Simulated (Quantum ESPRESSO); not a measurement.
# Carriers in BaO2, part 2 of 5

Aim: where do the bands of BaO2 have their extrema, how heavy are electrons and holes, and what Seebeck coefficient follows?

Quantum ESPRESSO 7.5; DFT LDA, scalar-relativistic, plane waves, GBRV ultrasoft pseudopotentials.

So far, gap on the ground-state mesh (eV): step 2 (a first look on a coarse mesh) 2.28.

### Step 3. Relaxation

Gaps and masses hang on the geometry, which is therefore relaxed at this level first.

Input file relax.in:

```
 &control
    calculation='vc-relax',
    prefix='x',
    outdir='./tmp',
    pseudo_dir='./pseudo',
    tprnfor=.true.,
    tstress=.true.,
    forc_conv_thr=2.0d-05,
    etot_conv_thr=1.0d-07,
    nstep=40,
 /
 &system
    ibrav=0,
    nat=3,
    ntyp=2,
    ecutwfc=45.0,
    ecutrho=270.0,
    occupations='fixed',
    nbnd=13,
 /
 &electrons
    conv_thr=1.0d-11,
    mixing_beta=0.7,
    electron_maxstep=100,
 /
 &ions
 /
 &cell
    press_conv_thr=0.1,
 /
ATOMIC_SPECIES
 Ba    137.3270  Ba.upf
 O      15.9990  O.upf
CELL_PARAMETERS angstrom
     1.937700000   -3.960469000    0.000000000
     1.937700000    3.960469000    0.000000000
     0.000000000    0.000000000    3.663740000
ATOMIC_POSITIONS crystal
 Ba     0.000000000   0.000000000   0.000000000
 O      0.403853000   0.596147000   0.500000000
 O      0.596147000   0.403853000   0.500000000
K_POINTS automatic
 8 8 6 0 0 0
```

Launch:

```
$ OMP_NUM_THREADS=1 mpirun -n 4 pw.x -nk 4 -in relax.in > relax.out
```

The log of the run:

```text
[banner, memory and clock lines left out]
Program PWSCF v.7.5

     Message from routine setup:
     using ibrav=0 with symmetry is DISCOURAGED, use correct ibrav instead

     G-vector sticks info

     bravais-lattice index     =            0
     lattice parameter (alat)  =       8.3320  a.u.
     unit-cell volume          =     379.4761 (a.u.)^3
     number of atoms/cell      =            3
     number of atomic types    =            2
     number of electrons       =        22.00
     number of Kohn-Sham states=           13
     kinetic-energy cutoff     =      45.0000  Ry
     charge density cutoff     =     270.0000  Ry
     scf convergence threshold =      1.0E-11
     mixing beta               =       0.7000
     number of iterations used =            8  plain     mixing
     energy convergence thresh.=      1.0E-07
     force convergence thresh. =      2.0E-05
     press convergence thresh. =      1.0E-01
     Exchange-correlation= SLA  PZ   NOGX NOGC
                           (   1   1   0   0   0   0   0)
     nstep                     =           40

     celldm(1)=   8.331956  celldm(2)=   0.000000  celldm(3)=   0.000000
     celldm(4)=   0.000000  celldm(5)=   0.000000  celldm(6)=   0.000000

     crystal axes: (cart. coord. in units of alat)
               a(1) = (   0.439479  -0.898253   0.000000 )
               a(2) = (   0.439479   0.898253   0.000000 )
               a(3) = (   0.000000   0.000000   0.830953 )

     reciprocal axes: (cart. coord. in units 2 pi/alat)
               b(1) = (  1.137710 -0.556636  0.000000 )
               b(2) = (  1.137710  0.556636 -0.000000 )
               b(3) = ( -0.000000  0.000000  1.203437 )

     PseudoPot. # 1 for Ba read from file:
     ./pseudo/Ba.upf
     Pseudo is Ultrasoft + core correction, Zval = 10.0
     Using radial grid of  907 points,  7 beta functions with:
                l(1) =   0
                l(2) =   0
                l(3) =   1
                l(4) =   1
                l(5) =   2
                l(6) =   2
                l(7) =   3
     Q(r) pseudized with  6 coefficients,  rinner =    1.700   1.700   1.700
                                                       1.700   1.700   1.700
                                                       1.700

     PseudoPot. # 2 for O  read from file:
     ./pseudo/O.upf
     Pseudo is Ultrasoft + core correction, Zval =  6.0
     Using radial grid of  737 points,  5 beta functions with:
                l(1) =   0
                l(2) =   0
                l(3) =   1
                l(4) =   1
                l(5) =   2
     Q(r) pseudized with  8 coefficients,  rinner =    0.900   0.900   0.900
                                                       0.900   0.900

     atomic species   valence    mass     pseudopotential
     Ba               10.00   137.32700     Ba( 1.00)
     O                 6.00    15.99900     O ( 1.00)

      8 Sym. Ops., with inversion, found

   Cartesian axes

     site n.     atom                  positions (alat units)
         1        Ba     tau(   1) = (   0.0000000   0.0000000   0.0000000  )
         2        O      tau(   2) = (   0.4394793   0.1727286   0.4154766  )
         3        O      tau(   3) = (   0.4394793  -0.1727286   0.4154766  )

     number of k points=    84
                       cart. coord. in units 2pi/alat
        k(    1) = (   0.0000000   0.0000000   0.0000000), wk =   0.0052083
        k(    2) = (   0.0000000   0.0000000   0.2005729), wk =   0.0104167
        k(    3) = (   0.0000000   0.0000000   0.4011457), wk =   0.0104167
        k(    4) = (   0.0000000   0.0000000  -0.6017186), wk =   0.0052083
        k(    5) = (   0.1422137   0.0695795   0.0000000), wk =   0.0208333
        k(    6) = (   0.1422137   0.0695795   0.2005729), wk =   0.0416667
        k(    7) = (   0.1422137   0.0695795   0.4011457), wk =   0.0416667
        k(    8) = (   0.1422137   0.0695795  -0.6017186), wk =   0.0208333
        k(    9) = (   0.2844275   0.1391591   0.0000000), wk =   0.0208333
        k(   10) = (   0.2844275   0.1391591   0.2005729), wk =   0.0416667
        k(   11) = (   0.2844275   0.1391591   0.4011457), wk =   0.0416667
        k(   12) = (   0.2844275   0.1391591  -0.6017186), wk =   0.0208333
        k(   13) = (   0.4266412   0.2087386   0.0000000), wk =   0.0208333
        k(   14) = (   0.4266412   0.2087386   0.2005729), wk =   0.0416667
        k(   15) = (   0.4266412   0.2087386   0.4011457), wk =   0.0416667
        k(   16) = (   0.4266412   0.2087386  -0.6017186), wk =   0.0208333
[...]
Dense  grid:    28433 G-vectors     FFT dimensions: (  45,  45,  40)

     Smooth grid:    15513 G-vectors     FFT dimensions: (  36,  36,  30)

     Check: negative core charge=   -0.000002

     Initial potential from superposition of free atoms

     starting charge      21.9873, renormalised to      22.0000

     negative rho (up, down):  9.799E-02 0.000E+00
     Starting wfcs are   21 randomized atomic wfcs

     per-process dynamical memory:    40.5 Mb

     Self-consistent Calculation

     iteration #  1     ecut=    45.00 Ry     beta= 0.70
     Davidson diagonalization with overlap
     ethr =  1.00E-02,  avg # of iterations =  2.0

     negative rho (up, down):  9.331E-02 0.000E+00

     total energy              =    -134.84648159 Ry
     estimated scf accuracy    <       0.41905891 Ry

     iteration #  2     ecut=    45.00 Ry     beta= 0.70
     Davidson diagonalization with overlap
     ethr =  1.90E-03,  avg # of iterations =  4.5

     negative rho (up, down):  9.067E-02 0.000E+00

     total energy              =    -134.87766700 Ry
     estimated scf accuracy    <       0.62782328 Ry

     iteration #  3     ecut=    45.00 Ry     beta= 0.70
     Davidson diagonalization with overlap
     ethr =  1.90E-03,  avg # of iterations =  2.9

     negative rho (up, down):  8.864E-02 0.000E+00

     total energy              =    -135.01627103 Ry
     estimated scf accuracy    <       0.00703365 Ry

     iteration #  4     ecut=    45.00 Ry     beta= 0.70
     Davidson diagonalization with overlap
     ethr =  3.20E-05,  avg # of iterations =  5.0

     negative rho (up, down):  8.868E-02 0.000E+00

     total energy              =    -135.01727771 Ry
     estimated scf accuracy    <       0.00260634 Ry

     iteration #  5     ecut=    45.00 Ry     beta= 0.70
     Davidson diagonalization with overlap
     ethr =  1.18E-05,  avg # of iterations =  2.2

     negative rho (up, down):  8.882E-02 0.000E+00

     total energy              =    -135.01747876 Ry
     estimated scf accuracy    <       0.00019721 Ry

[...]
total energy              =    -135.03137125 Ry
     estimated scf accuracy    <          6.2E-10 Ry

     iteration # 11     ecut=    45.00 Ry     beta= 0.70
     Davidson diagonalization with overlap
     ethr =  2.82E-12,  avg # of iterations =  2.1

     negative rho (up, down):  8.786E-02 0.000E+00

     total energy              =    -135.03137125 Ry
     estimated scf accuracy    <          6.1E-11 Ry

     iteration # 12     ecut=    45.00 Ry     beta= 0.70
     Davidson diagonalization with overlap
     ethr =  2.76E-13,  avg # of iterations =  3.6

     negative rho (up, down):  8.786E-02 0.000E+00

     total energy              =    -135.03137125 Ry
     estimated scf accuracy    <          4.2E-12 Ry

     iteration # 13     ecut=    45.00 Ry     beta= 0.70
     Davidson diagonalization with overlap
     ethr =  1.00E-13,  avg # of iterations =  1.0

     negative rho (up, down):  8.786E-02 0.000E+00

     total energy              =    -135.03137125 Ry
     estimated scf accuracy    <          7.3E-13 Ry

     iteration # 14     ecut=    45.00 Ry     beta= 0.70
     Davidson diagonalization with overlap
     ethr =  1.00E-13,  avg # of iterations =  1.0

     negative rho (up, down):  8.786E-02 0.000E+00

     total energy              =    -135.03137125 Ry
     estimated scf accuracy    <          1.2E-13 Ry

     iteration # 15     ecut=    45.00 Ry     beta= 0.70
     Davidson diagonalization with overlap
     ethr =  1.00E-13,  avg # of iterations =  1.0

     negative rho (up, down):  8.786E-02 0.000E+00

     End of self-consistent calculation

[...]
k = 0.0000 0.0000-0.6371 (  1550 PWs)   bands (ev):

[...]
k = 0.1410 0.0809-0.6371 (  1558 PWs)   bands (ev):

[...]
k = 0.2820 0.1617-0.6371 (  1588 PWs)   bands (ev):

[...]
k = 0.4230 0.2426-0.6371 (  1600 PWs)   bands (ev):

[...]
k =-0.5640-0.3234-0.6371 (  1592 PWs)   bands (ev):

[...]
k = 0.2820-0.0000-0.6371 (  1582 PWs)   bands (ev):

[...]
k = 0.4230 0.0809 0.2124 (  1579 PWs)   bands (ev):

[...]
k = 0.4230 0.0809 0.4248 (  1592 PWs)   bands (ev):

[...]
k = 0.4230 0.0809-0.6371 (  1584 PWs)   bands (ev):

[...]
k = 0.5640 0.1617 0.0000 (  1572 PWs)   bands (ev):

[...]
k = 0.5640 0.1617 0.2124 (  1583 PWs)   bands (ev):

[...]
k = 0.5640 0.1617 0.4248 (  1591 PWs)   bands (ev):

[...]
k = 0.5640 0.1617-0.6371 (  1598 PWs)   bands (ev):

[...]
k =-0.4230-0.4043-0.6371 (  1602 PWs)   bands (ev):

[...]
k =-0.2820-0.3234-0.6371 (  1588 PWs)   bands (ev):

[...]
k =-0.1410-0.2426-0.6371 (  1574 PWs)   bands (ev):

[...]
k = 0.0000-0.1617-0.6371 (  1560 PWs)   bands (ev):

[...]
k = 0.5640-0.0000-0.6371 (  1608 PWs)   bands (ev):

[...]
k = 0.7050 0.0809 0.0000 (  1588 PWs)   bands (ev):

[...]
k = 0.7050 0.0809 0.2124 (  1588 PWs)   bands (ev):

[...]
k = 0.7050 0.0809 0.4248 (  1585 PWs)   bands (ev):

[...]
k = 0.7050 0.0809-0.6371 (  1604 PWs)   bands (ev):

[...]
k =-0.2820-0.4851 0.2124 (  1585 PWs)   bands (ev):

[...]
k =-0.2820-0.4851 0.4248 (  1588 PWs)   bands (ev):

[...]
k =-0.2820-0.4851-0.6371 (  1602 PWs)   bands (ev):

[...]
k =-0.1410-0.4043 0.0000 (  1577 PWs)   bands (ev):

[...]
k =-0.1410-0.4043 0.2124 (  1582 PWs)   bands (ev):

[...]
k =-0.1410-0.4043 0.4248 (  1587 PWs)   bands (ev):

[...]
k =-0.1410-0.4043-0.6371 (  1588 PWs)   bands (ev):

[...]
k = 0.0000-0.3234 0.2124 (  1587 PWs)   bands (ev):

[...]
k = 0.0000-0.3234 0.4248 (  1588 PWs)   bands (ev):

[...]
k = 0.0000-0.3234-0.6371 (  1584 PWs)   bands (ev):

[...]
k = 0.8460-0.0000 0.0000 (  1590 PWs)   bands (ev):

[...]
k = 0.8460-0.0000 0.2124 (  1594 PWs)   bands (ev):

[...]
k = 0.8460-0.0000 0.4248 (  1592 PWs)   bands (ev):

[...]
k = 0.8460-0.0000-0.6371 (  1602 PWs)   bands (ev):

[...]
k =-0.1410-0.5660 0.0000 (  1575 PWs)   bands (ev):

[...]
k =-0.1410-0.5660 0.2124 (  1587 PWs)   bands (ev):

[...]
k =-0.1410-0.5660 0.4248 (  1591 PWs)   bands (ev):

[...]
k =-0.1410-0.5660-0.6371 (  1594 PWs)   bands (ev):

[...]
k = 0.0000-0.4851 0.0000 (  1576 PWs)   bands (ev):

   -16.7961 -11.0229  -5.5528  -2.0626  -1.4043  -1.1370   4.6121   5.9669
     5.9823   8.6928   9.2648  11.7039  13.4391

          k = 0.0000-0.4851 0.2124 (  1584 PWs)   bands (ev):

   -16.7069 -11.1054  -5.4265  -1.9107  -1.6542  -1.3801   4.6067   5.4984
     5.5264   8.6788   9.3193  12.5325  13.5696

          k = 0.0000-0.4851 0.4248 (  1591 PWs)   bands (ev):

   -16.5156 -11.2922  -5.1354  -2.1101  -1.8516  -1.5632   4.5861   4.5944
     4.7584   8.7160   9.4366  12.9023  15.0451

          k = 0.0000-0.4851-0.6371 (  1604 PWs)   bands (ev):

   -16.4123 -11.3978  -4.9620  -2.2271  -2.1879  -1.3589   4.1266   4.4187
     4.5927   8.7672   9.4988  12.7368  15.5928

          k =-1.1281 0.0000 0.0000 (  1582 PWs)   bands (ev):

   -16.7668 -11.0046  -5.7683  -2.1093  -1.3648  -1.1005   4.7446   5.9103
     5.9958   8.5262   9.5022  11.9486  13.2572

          k =-1.1281 0.0000 0.2124 (  1588 PWs)   bands (ev):

   -16.6795 -11.0811  -5.6273  -1.9553  -1.5771  -1.4473   4.7910   5.4314
     5.5258   8.5716   9.5481  12.9340  13.0595

          k =-1.1281 0.0000 0.4248 (  1590 PWs)   bands (ev):

   -16.4926 -11.2545  -5.2926  -2.0559  -2.0258  -1.6020   4.5021   4.7206
     4.8777   8.7418   9.6425  12.5132  15.0134

          k =-1.1281 0.0000-0.6371 (  1588 PWs)   bands (ev):

   -16.3920 -11.3528  -5.0836  -2.3377  -2.2704  -1.3935   4.0344   4.3850
     4.8968   8.8800   9.6911  12.1590  16.1136

     highest occupied, lowest unoccupied level (ev):     9.6911   11.3466

!    total energy              =    -135.03137125 Ry
     estimated scf accuracy    <          4.8E-16 Ry

     The total energy is the sum of the following terms:
     one-electron contribution =     -19.33225418 Ry
     hartree contribution      =      23.81137698 Ry
     xc contribution           =     -42.17245475 Ry
     ewald contribution        =     -97.33803930 Ry

     convergence has been achieved in  15 iterations

     negative rho (up, down):  8.786E-02 0.000E+00

     Forces acting on atoms (cartesian axes, Ry/au):

     atom    1 type  1   force =     0.00000000    0.00000000    0.00000000
     atom    2 type  2   force =    -0.00000000    0.00029750    0.00000000
     atom    3 type  2   force =     0.00000000   -0.00029750    0.00000000

     Total force =     0.000421     Total SCF correction =     0.000000

     Computing stress (Cartesian axis) and pressure

     negative rho (up, down):  8.786E-02 0.000E+00
          total   stress  (Ry/bohr**3)                   (kbar)     P=        0.58
   0.00000429  -0.00000000   0.00000000            0.63       -0.00        0.00
  -0.00000000   0.00000248   0.00000000           -0.00        0.37        0.00
   0.00000000   0.00000000   0.00000513            0.00        0.00        0.75

     XML data file, charge density, pseudopotentials, collected wavefunctions
```

Wall time 3.2 min (4 MPI ranks of Arm Neoverse V1, shared host); peak memory 0.12 GiB.

Relaxation path:

```tsv
step	energy less that of the first step (eV)	largest force (eV/Å)	volume (Å³)
1	0.0000	0.7112	56.23
2	-0.0730	0.2272	54.28
3	-0.1062	0.4478	52.07
4	-0.1134	0.2221	51.44
5	-0.1235	0.0179	50.61
6	-0.1335	0.1372	49.88
7	-0.1480	0.2328	48.89
8	-0.1669	0.3022	47.52
9	-0.1811	0.3265	45.73
10	-0.1870	0.3126	46.29
11	-0.1914	0.2059	46.44
12	-0.1954	0.0208	46.47
13	-0.1962	0.0840	46.33
14	-0.1967	0.0813	46.17
15	-0.1969	0.0335	46.08
16	-0.1969	0.0055	46.08
17	-0.1969	0.0001	46.09
18	-0.1969	0.0000	46.09
19	-0.1877	0.0076	46.09
```

```tsv
cell as run	before	after	change
a (Å)	4.409	3.929	-10.9 %
b (Å)	4.409	3.929	-10.9 %
c (Å)	3.664	3.460	-5.6 %
γ (°)	127.86	120.34	-5.9 %
volume (Å³/atom)	18.74	15.36	-18.0 %
```

The atoms that moved most (Å, as changes of fractional coordinates times the final cell):

```tsv
atom	dx	dy	dz	length
O2	0.000	0.085	0.000	0.085
O3	0.000	-0.085	0.000	0.085
```

The relaxed structure:

```
CELL_PARAMETERS angstrom
1.95427 -3.40823 0.00000
1.95427 3.40823 0.00000
0.00000 0.00000 3.46012
ATOMIC_POSITIONS crystal
Ba 0.00000 0.00000 0.00000
O 0.39134 0.60866 0.50000
O 0.60866 0.39134 0.50000
```

This step gave:

- free energy: -1837.1954 eV
- energy per atom: -612.3985 eV
- volume per atom: 15.36 Å³
- pressure: 0.05833 GPa
- gap on the ground-state mesh: 1.655 eV

The relaxation ends with a largest force of 0.0076 eV/Å.

(Part 2 of 5 ends here.)

[Launcher and loader lines and one remark on files are left out of these logs.]

[Logs are printed without paths, hosts, clocks, repeated set-up lines and the standing remarks that a program may print on its own settings, such as how far it seeks lower states.]

[Hosts, paths, dates, database ids (printed as entryN), source tags and the programs' standing remarks are cut or masked in the printed files.]
